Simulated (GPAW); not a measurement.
# A GW run on FeAs2 (Lollingite) in GPAW, with inputs changed

A base run on FeAs2 (Lollingite), then changed inputs.

Calculated with GPAW 26.7.0; LDA and many-body steps on it, plane waves.

Most raw output is cut from this account.

### 1. Set-up

It takes space group Pnnm (No. 58, orthorhombic). The conventional cell has a = 5.301 Å, b = 5.986 Å, c = 2.882 Å, α = 90.00°, β = 90.00°, γ = 90.00°. Fe has 6 As at 2.36 to 2.39 Å nearest. Nearest to As lie 3 Fe at 2.36 to 2.39 Å and 1 As at 2.49 Å. Farther neighbours are not listed.

As a file:

```xyz
6
Lattice="5.3012 0.0000 0.0000 0.0000 5.9858 0.0000 0.0000 0.0000 2.8822" Properties=species:S:1:pos:R:3 pbc="T T T"
Fe    0.0000    0.0000    0.0000
Fe    2.6506    2.9929    1.4411
As    0.9346    2.1693    0.0000
As    4.3666    3.8165    0.0000
As    3.5852    0.8236    1.4411
As    1.7160    5.1622    1.4411
```

The cell and positions come from the Crystallography Open Database and are kept as given unless a step says otherwise.

### 2. Base

This step: GPAW 26.7.0; G0W0 on LDA, plane waves, PAW.

Now the one-shot GW correction: screening in the RPA, then the self-energy of the levels asked for.

Input file run.py:

```python
import json
import numpy as np
from gpaw.mpi import world
from gpaw.response.g0w0 import G0W0

gw = G0W0('full.gpw',
    filename='gw',
    kpts=[0, 2, 6, 9],
    bands=(16, 20),
    ecut=39,
    nbands=50,
    integrate_gamma='WS',
    ppa=True)
gw.calculate()
res = {mode: {k: v for k, v in r.items() if k != 'sigma_eskwn'}
       for mode, r in gw.all_results.items()}

if world.rank == 0:
    with open('result.json', 'w') as f:
        json.dump(res, f, default=lambda x: x.tolist())
```

Run with:

```
> mpirun -n 4 gpaw python run.py
```

The job ended after 2.5 min (4 MPI ranks of Arm Neoverse V2, shared host; peak memory 2.4 GiB).

This step gave:

```yaml
g0w0_gap_on_the_mesh: 0.7662 eV
least_direct_g0w0_gap_on_the_computed_points: 0.8042 eV
z_at_the_valence_top: 0.7139
z_at_the_conduction_bottom: 0.6996
starting_gap_on_the_mesh: 0.2474 eV
k_of_the_valence_top: 0, 0.5, 0.1667
k_of_the_conduction_bottom: 0, 0, 0.3333
```

The gap on the mesh goes from 0.25 eV to 0.77 eV, a correction of +0.52 eV.

### 3. Low response cutoff

run.py, as its differences from that of step 2:

```diff
@@ -9,4 +9,4 @@
     bands=(16, 20),
-    ecut=39,
-    nbands=50,
+    ecut=10,
+    nbands=77,
     integrate_gamma='WS',
```

Run with:

```
> mpirun -n 4 gpaw python run.py
```

Wall time 4.1 min (4 MPI ranks); peak memory 2.4 GiB.

This step gave:

```
G0W0 gap on the mesh                         : 1.202 eV
least direct G0W0 gap on the computed points : 1.202 eV
Z at the valence top                         : 0.7798
Z at the conduction bottom                   : 0.7819
starting gap on the mesh                     : 0.2474 eV
k of the valence top                         : 0, 0, 0.3333
k of the conduction bottom                   : 0, 0, 0.3333
```

### 4. Unknown kernel

This step: G0W0 with a vertex from the B3LYP kernel on LDA, plane waves, PAW.

run.py, as its differences from that of step 3:

```diff
@@ -9,6 +9,7 @@
     bands=(16, 20),
-    ecut=10,
+    ecut=52,
     nbands=77,
     integrate_gamma='WS',
-    ppa=True)
+    ppa=True,
+    xc='B3LYP')
 gw.calculate()
```

Run with:

```
> mpirun -n 4 gpaw python run.py
```

Wall time 12 s (4 MPI ranks); peak memory 0.67 GiB.

The run stopped with an error after 12 s.

The program's words: AttributeError: 'XCFlags' object has no attribute 'xc'

The fault put into this input: unknown kernel.

### 5. The runs together

Times are wall times on 4 MPI ranks of Arm Neoverse V2, shared host, good to a factor of about two.

```tsv
run	mesh	bands	screening cutoff (eV)	DFT gap (eV)	gap on the mesh (eV)	direct (eV)	time
base	4×4×6	50	39	0.247	0.766	0.804	2.5 min
low response cutoff	4×4×6	77	10	0.247	1.202	1.202	4.1 min
```

### 6. Outcome

* base: 0.766 eV
* low response cutoff: 1.202 eV
* known limits: not at the basis limit; no spin polarisation; d states lean on the start; no spin-orbit coupling; coarse k mesh

What this shows: Low response cutoff: +0.436 eV against base (keys changed: ecut_chi and nbands; the shift is their joint effect). Bands and cutoff are finite, so the gap is not at the basis limit. The miss can reach some tenths of an eV and take either sign; the mesh is an error of its own. These stock PAW sets were not made for GW; the filled d or f shell of As lies in the frozen core, which bears on start and correction. The 4×4×6 mesh is coarse for this cell, which bears on the long-range parts of exchange and screening. The runs have no spin polarisation. For a closed low-spin shell that is the natural state; where a d or f shell is open it is a constraint, and the gap is then not the crystal's own. With d states at the gap, one-shot GW leans hard on its start. The many-body steps are scalar-relativistic: spin-orbit coupling is not in them.

[Paths, hosts, dates, memory and timing lines, banners, echoed tables and standing remarks are left out of the program output.]

[Logs are printed without paths, hosts, clocks, repeated set-up lines and the standing remarks that a program may print on its own settings, such as how far it seeks lower states.]

[Runs of the session that timed out or met a known fault of the program may be left out.]

[Hosts, paths, dates, database ids (printed as entryN), source tags and the programs' standing remarks are cut or masked in the printed files.]
